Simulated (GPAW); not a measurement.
## C K-edge XANES of YCoC (P4_2/mmc)

What does one-electron theory with a core hole give for the C K edge of YCoC (P4_2/mmc)?

Main program and level: GPAW 26.7.0; X-ray absorption from dipole matrix elements to empty bands, plane-wave PAW LDA.

### 1. Starting point

It takes space group P4_2/mmc (No. 131, tetragonal). Conventional cell: a = 3.627 Å, b = 3.627 Å, c = 6.915 Å, α = 90.00°, β = 90.00°, γ = 90.00°. Y has 4 C at 2.51 Å nearest. Co has 2 C at 1.81 Å nearest. Nearest to C lie 2 Co at 1.81 Å and 4 Y at 2.51 Å. Farther neighbours are not listed.

As a file:

```cif
data_structure
_symmetry_space_group_name_H-M 'P 1'
_symmetry_Int_Tables_number 1
_cell_length_a 3.6271
_cell_length_b 3.6271
_cell_length_c 6.9147
_cell_angle_alpha 90.000
_cell_angle_beta 90.000
_cell_angle_gamma 90.000
_cell_volume 90.97
loop_
_atom_site_label
_atom_site_type_symbol
_atom_site_fract_x
_atom_site_fract_y
_atom_site_fract_z
_atom_site_occupancy
Y1 Y 0.00000 0.00000 0.25000 1
Y2 Y 0.00000 0.00000 0.75000 1
Co3 Co 0.50000 0.50000 0.50000 1
Co4 Co 0.50000 0.50000 0.00000 1
C5 C 0.00000 0.50000 0.00000 1
C6 C 0.50000 0.00000 0.50000 1
```

### 2. The field without a hole

The ground state comes first: it tells whether the system has a gap, which decides how the excited electron is treated.

File scf.py:

```python
import numpy as np
from ase import Atoms
from ase.parallel import parprint, paropen
from gpaw import GPAW, PW, FermiDirac, Mixer, MixerDif, setup_paths
from gpaw.test import gen
setup_paths.insert(0, '.')
gen('C', name='nch1s', xcname='LDA', corehole=(1, 0, 0), write_xml=True)
from gpaw.mpi import world
world.barrier()

atoms = Atoms('Y2Co2C2',
    cell=[[3.627138, 0, 0],
     [0, 3.627138, 0],
     [0, 0, 6.91468143]],
    scaled_positions=[[0, 0, 0.25],
     [0, 0, 0.75],
     [0.5, 0.5, 0.5],
     [0.5, 0.5, 0],
     [0, 0.5, 0],
     [0.5, 0, 0.5]],
    magmoms=[0.0, 0.0, 3.0, 3.0, 0.0, 0.0],
    pbc=True)
atoms.calc = calc = GPAW(legacy_gpaw=True, mode=PW(430, force_complex_dtype=True), xc='LDA', setups={4: 'nch1s'},
    kpts={'size': (5, 5, 3), 'gamma': True}, occupations=FermiDirac(0.05),
    charge=0, mixer=MixerDif(0.05, 8, 50), maxiter=150,
    convergence={'density': 0.0001, 'eigenstates': 1e-6}, txt='scf.txt')
energy = atoms.get_potential_energy() + calc.get_reference_energy()
ef = calc.get_fermi_level()
out = dict(energy=energy, fermi=ef, forces=atoms.get_forces().tolist(), magmoms=atoms.get_magnetic_moments().tolist())
parprint(f'all-electron energy {energy:.4f} eV, Fermi level {ef:.4f} eV')
ev = np.array([[calc.get_eigenvalues(k, s) for k in range(len(calc.get_ibz_k_points()))] for s in range(calc.get_number_of_spins())])
out['homo'], out['lumo'], out['counts'] = ev[ev < ef].max(), ev[ev > ef].min(), sorted(set((ev < ef).sum((0, 2)).tolist()))
out['filled'] = (ev[:, 0] < ef).sum(1).tolist()
import json
with paropen('out.json', 'w') as f:
    json.dump(out, f)
```

The run is started by

```bash
$ OMP_NUM_THREADS=1 mpirun -n 2 gpaw python scf.py
```

Numbers of over 12 decimals in the logs are rounded to 6 here.

What it wrote:

```text
Input parameters:
  convergence: {density: 0.0001,
                eigenstates: 1e-06}
  kpts: {gamma: True,
         size: (5, 5, 3)}
  maxiter: 150
  mixer: {backend: pulay,
          beta: 0.05,
          method: difference,
          nmaxold: 8,
          weight: 50}
  mode: {ecut: 430.0,
         force_complex_dtype: True,
         name: pw}
  occupations: {fixmagmom: False,
                name: fermi-dirac,
                width: 0.05}
  setups: {4: nch1s}

Initialize ...

[... PAW data sets ...]

Reference energy: -261689.911339  # eV

Spin-polarized calculation.
Initial magnetic moment: 6.000000

[... convergence settings ...]
Symmetries present (total): 8
  [... symmetry matrices ...]

75 k-points: 5 x 5 x 3 Monkhorst-Pack grid
18 k-points in the irreducible part of the Brillouin zone
       k-points in crystal coordinates                weights
   0:     0.00000000    0.00000000    0.00000000          1/75
   1:     0.00000000    0.00000000    0.33333333          2/75
   2:     0.00000000    0.20000000    0.00000000          2/75
   3:     0.00000000    0.20000000    0.33333333          4/75
   4:     0.00000000    0.40000000    0.00000000          2/75
   5:     0.00000000    0.40000000    0.33333333          4/75
   6:     0.20000000    0.00000000    0.00000000          2/75
   7:     0.20000000    0.00000000    0.33333333          4/75
   8:     0.20000000    0.20000000    0.00000000          4/75
   9:     0.20000000    0.20000000    0.33333333          8/75
          ...
  17:     0.40000000    0.40000000    0.33333333          8/75

Wave functions: Plane wave expansion
  Cutoff energy: 430.000 eV
  Number of coefficients (min, max): 1834, 1854
  Pulay-stress correction: 0.000000 eV/Ang^3 (de/decut=0.000000)
  Using FFTW library
  Wavefunction extrapolation:
    Improved wavefunction reuse through dual PAW basis

Occupation numbers: Fermi-Dirac:
  width: 0.0500  # eV

Eigensolver
   Davidson(niter=2)

Densities:
  Coarse grid: 18*18*35 grid
  Fine grid: 36*36*70 grid
  Total Charge: 0.000000

Density mixing:
  Method: difference
  Backend: pulay
  Linear mixing parameter: 0.05
  old densities: 8
  Width of damping distribution: 1.1
  Damping of long wavelength oscillations: 50

[... Hamiltonian set-up ...]
Number of atoms: 6
Number of atomic orbitals: 52
Number of bands in calculation: 37
Number of valence electrons: 48
Bands to converge: occupied

... initialized

Initializing position-dependent things.

Density initialized from atomic densities
Creating initial wave functions:
  37 bands from LCAO basis set

Positions:
   0 Y      0.000000    0.000000    1.728670    ( 0.0000,  0.0000,  0.0000)
   1 Y      0.000000    0.000000    5.186011    ( 0.0000,  0.0000,  0.0000)
   2 Co     1.813569    1.813569    3.457341    ( 0.0000,  0.0000,  3.0000)
   3 Co     1.813569    1.813569    0.000000    ( 0.0000,  0.0000,  3.0000)
   4 C      0.000000    1.813569    0.000000    ( 0.0000,  0.0000,  0.0000)
   5 C      1.813569    0.000000    3.457341    ( 0.0000,  0.0000,  0.0000)

Unit cell:
           periodic     x           y           z      points  spacing
  1. axis:    yes    3.627138    0.000000    0.000000    18     0.2015
  2. axis:    yes    0.000000    3.627138    0.000000    18     0.2015
  3. axis:    yes    0.000000    0.000000    6.914681    35     0.1976

  Lengths:   3.627138   3.627138   6.914681
  Angles:   90.000000  90.000000  90.000000

Effective grid spacing dv^(1/3) = 0.2002

iter:   1   -53.987701                   +6.0165
iter:   2   -53.313210   -0.81  -0.99    +4.5330
iter:   3   -51.787354   -0.81  -1.08    +2.1710
iter:   4   -51.269505   -0.76  -1.31    +1.1319
iter:   5   -51.229337   -2.24  -1.55    +1.3538
iter:   6   -51.135213   -1.98  -1.58    +1.3301
iter:   7   -51.214860   -1.75  -1.83    +1.2303
iter:   8   -51.149059   -2.09  -1.82    +1.2222
iter:   9   -51.167148   -2.78  -2.12    +1.2205
iter:  10   -51.128819   -2.49  -2.01    +1.2012
iter:  11   -51.113506   -3.20  -2.24    +1.2094
iter:  12   -51.113662c  -3.96  -2.82    +1.2058
iter:  13   -51.114220c  -4.36  -2.98    +1.1802
iter:  14   -51.114841c  -4.39  -3.10    +1.1468
iter:  15   -51.115118c  -4.63  -3.31    +1.1197
iter:  16   -51.115127c  -4.64  -3.17    +1.0856
iter:  17   -51.115070c  -5.36  -3.08    +1.0776
iter:  18   -51.114754c  -5.25  -3.07    +1.0715
[...]
iter:  29   -51.114638c  -5.87  -3.57    +1.0865
iter:  30   -51.114711c  -5.83  -3.63    +1.0910
iter:  31   -51.114758c  -5.59  -3.65    +1.0925
iter:  32   -51.114800c  -6.05c -3.64    +1.0941
iter:  33   -51.114777c  -6.46c -3.55    +1.0938
iter:  34   -51.114760c  -6.36c -3.64    +1.0962
iter:  35   -51.114759c  -6.09c -3.68    +1.0978
iter:  36   -51.114738c  -6.19c -3.83    +1.0977
iter:  37   -51.114765c  -6.25c -3.89    +1.0994
iter:  38   -51.114755c  -6.73c -3.77    +1.0990
iter:  39   -51.114737c  -6.14c -3.86    +1.0994
iter:  40   -51.114743c  -6.61c -4.13c   +1.0996

Converged after 40 iterations.

Dipole moment: (0.000000, 0.000000, 0.000000) |e|*Ang

Total magnetic moment: (0.000000, 0.000000, 1.099626)
Local magnetic moments:
   0 Y  ( 0.000000,  0.000000, -0.005396)
   1 Y  ( 0.000000,  0.000000, -0.005396)
   2 Co ( 0.000000,  0.000000,  0.529465)
   3 Co ( 0.000000,  0.000000,  0.516875)
   4 C  ( 0.000000,  0.000000,  0.010148)
   5 C  ( 0.000000,  0.000000,  0.010024)

Energy contributions relative to reference atoms: (reference = -261689.911339)

Kinetic:        +27.127855
Potential:      -26.456711
External:        +0.000000
XC:             -51.839495
Entropy (-ST):   -0.044685
Local:           +0.075951
SIC:             +0.000000
--------------------------
Free energy:    -51.137086
Extrapolated:   -51.114743

Spin contamination: 0.084448 electrons
Showing only first 2 kpts
                      Up                     Down
 Kpt  Band  Eigenvalues  Occupancy  Eigenvalues  Occupancy
  0    22      6.81529    1.00000      6.86818    1.00000
  0    23      6.84999    1.00000      7.21711    0.99999
  0    24      6.86081    1.00000      7.21937    0.99999
  0    25      7.08322    1.00000      7.69650    0.83075

  1    22      6.53595    1.00000      6.64658    1.00000
  1    23      6.84521    1.00000      7.21054    0.99999
  1    24      6.85602    1.00000      7.21279    0.99999
  1    25      6.92289    1.00000      7.38595    0.99959

Fermi level: 7.77605

No gap
No difference between direct/indirect transitions

Forces in eV/Ang:
  0 Y     0.00000    0.00000   -0.00290
  1 Y     0.00000    0.00000    0.00290
  2 Co    0.00000    0.00000    0.00000
  3 Co    0.00000    0.00000    0.00000
  4 C    -0.00000    0.00000    0.00000
  5 C    -0.00000    0.00000    0.00000
Scalar-relativistic atomic LDA calculation for C (Carbon, Z=6)
Core hole in 1s state (1s occupation: 2.0)
300 radial gridpoints.
|------------------------------------------------|
|------------------------------------------------|
[... the atom generator's iteration count ...]

Energy contributions:
-------------------------
Kinetic:      +37.233774
XC:            -4.729621
Potential:    -69.944456
-------------------------
Total:        -37.440303

state      eigenvalue         ekin         rmax
-----------------------------------------------
1s^2.0 :    -9.951671    15.733548        0.175
2s^2.0 :    -0.501207     1.649369        1.216
2p^2.0 :    -0.198967     1.233970        1.191
-----------------------------------------------
(units: Bohr and Hartree)

Generating PAW setup
Kinetic energy of the core from tauc = 31.481335
Cutoffs:
rc(s)=1.200
rc(p)=1.200
rc(d)=1.200
rc(vbar)=1.080
rc(comp)=1.200
rc(nct)=1.200

Kinetic energy of the core states: 31.467096
Charge: 0.0
Core electrons: 2.0
Valence electrons: 4.0
Pseudo-core charge: 0.032813
Shape function alpha=6.944
Pseudo-electron charge 4.032078
state    eigenvalue         norm
--------------------------------
2s(2) :    -0.501207     1.045313
*s    :     0.498793
2p(2) :    -0.198967     0.954320
*p    :     0.801033
*d    :     0.000000
--------------------------------

Diagonalizing with gridspacing h=0.050

state   all-electron     PAW
-------------------------------
2s:      -0.501207    -0.501829
2p:      -0.198967    -0.199729
*d:                    0.045938
*f:                    0.074849
-------------------------------
all-electron energy -261741.0261 eV, Fermi level 7.7761 eV
```

Elapsed: 62 s, on 2 MPI ranks of Arm Neoverse V2, shared host; peak memory 0.27 GiB; 2.1 min of CPU time.

The mesh shows no gap, so the system is treated as a metal and the core electron is put at the Fermi level (neutral cell).

Site moments (μB): -0.01, -0.01, 0.53, 0.52, 0.01, 0.01.

### 3. Reference energy of the supercell

The photon energy needs a difference of total energies, so the cell and mesh of the coming hole run are first run without a hole.

scf.py: that of step 2 with these lines changed.

```diff
@@ -10,16 +10,22 @@
 
-atoms = Atoms('Y2Co2C2',
-    cell=[[3.627138, 0, 0],
-     [0, 3.627138, 0],
-     [0, 0, 6.91468143]],
-    scaled_positions=[[0, 0, 0.25],
-     [0, 0, 0.75],
-     [0.5, 0.5, 0.5],
-     [0.5, 0.5, 0],
+atoms = Atoms('Y4Co4C4',
+    cell=[[-3.627138, 3.627138, 0],
+     [-3.627138, -3.627138, 0],
+     [3.627138, 0, 6.91468143]],
+    scaled_positions=[[0.125, 0.125, 0.25],
+     [0.625, 0.625, 0.25],
+     [0.375, 0.375, 0.75],
+     [0.875, 0.875, 0.75],
+     [0.25, 0.75, 0.5],
+     [0.75, 0.25, 0.5],
      [0, 0.5, 0],
-     [0.5, 0, 0.5]],
-    magmoms=[0.0, 0.0, 3.0, 3.0, 0.0, 0.0],
+     [0.5, 0, 0],
+     [0.25, 0.75, 0],
+     [0.75, 0.25, 0],
+     [0, 0, 0.5],
+     [0.5, 0.5, 0.5]],
+    magmoms=[0.0, 0.0, 0.0, 0.0, 3.0, 3.0, 3.0, 3.0, 0.0, 0.0, 0.0, 0.0],
     pbc=True)
-atoms.calc = calc = GPAW(legacy_gpaw=True, mode=PW(430, force_complex_dtype=True), xc='LDA', setups={4: 'nch1s'},
-    kpts={'size': (5, 5, 3), 'gamma': True}, occupations=FermiDirac(0.05),
+atoms.calc = calc = GPAW(legacy_gpaw=True, mode=PW(430, force_complex_dtype=True), xc='LDA', setups={8: 'nch1s'},
+    kpts={'size': (4, 4, 4), 'gamma': True}, occupations=FermiDirac(0.1),
     charge=0, mixer=MixerDif(0.05, 8, 50), maxiter=150,
```

What it wrote:

```text
Input parameters:
  convergence: {density: 0.0001,
                eigenstates: 1e-06}
  kpts: {gamma: True,
         size: (4, 4, 4)}
  maxiter: 150
  mixer: {backend: pulay,
          beta: 0.05,
          method: difference,
          nmaxold: 8,
          weight: 50}
  mode: {ecut: 430.0,
         force_complex_dtype: True,
         name: pw}
  occupations: {fixmagmom: False,
                name: fermi-dirac,
[...]
<dir> UserWarning: Initial realspace grid (25,25,40) inconsistent with symmetries.
  warnings.warn(
<dir> UserWarning: Using symmetrized grid: (40,40,40).

  warnings.warn('Using symmetrized grid: ({},{},{}).\n'.format(*N_c))
<dir> UserWarning: Initial realspace grid (25,25,40) inconsistent with symmetries.
  warnings.warn(
<dir> UserWarning: Using symmetrized grid: (40,40,40).

  warnings.warn('Using symmetrized grid: ({},{},{}).\n'.format(*N_c))
all-electron energy -523482.1595 eV, Fermi level 7.8127 eV
[key lines of the parts left out:]
Converged after 44 iterations.
Dipole moment: (0.000000, -0.000004, -0.000000) |e|*Ang
Free energy:   -102.487026
Fermi level: 7.81267
```

Elapsed: 8.3 min, on 2 MPI ranks; peak memory 0.74 GiB.

Reference energy: -523482.160 eV with the cores included.

[end of part 1 of 2]

[Banner, clock and machine lines of the logs are left out without a mark of their own.]

[Logs are printed without paths, hosts, clocks, repeated set-up lines and the standing remarks that a program may print on its own settings, such as how far it seeks lower states.]

[Hosts, paths, dates, database ids (printed as entryN), source tags and the programs' standing remarks are cut or masked in the printed files.]

[Lists of maxima count a maximum above −3 eV only where it reaches 4 % of the highest in the window and stands out from its surroundings by 2 % of it (1.5 % where it reaches 55 %); shoulders and weaker maxima are passed over, and of the rest the first, up to two pre-edge ones and the few strongest are named.]
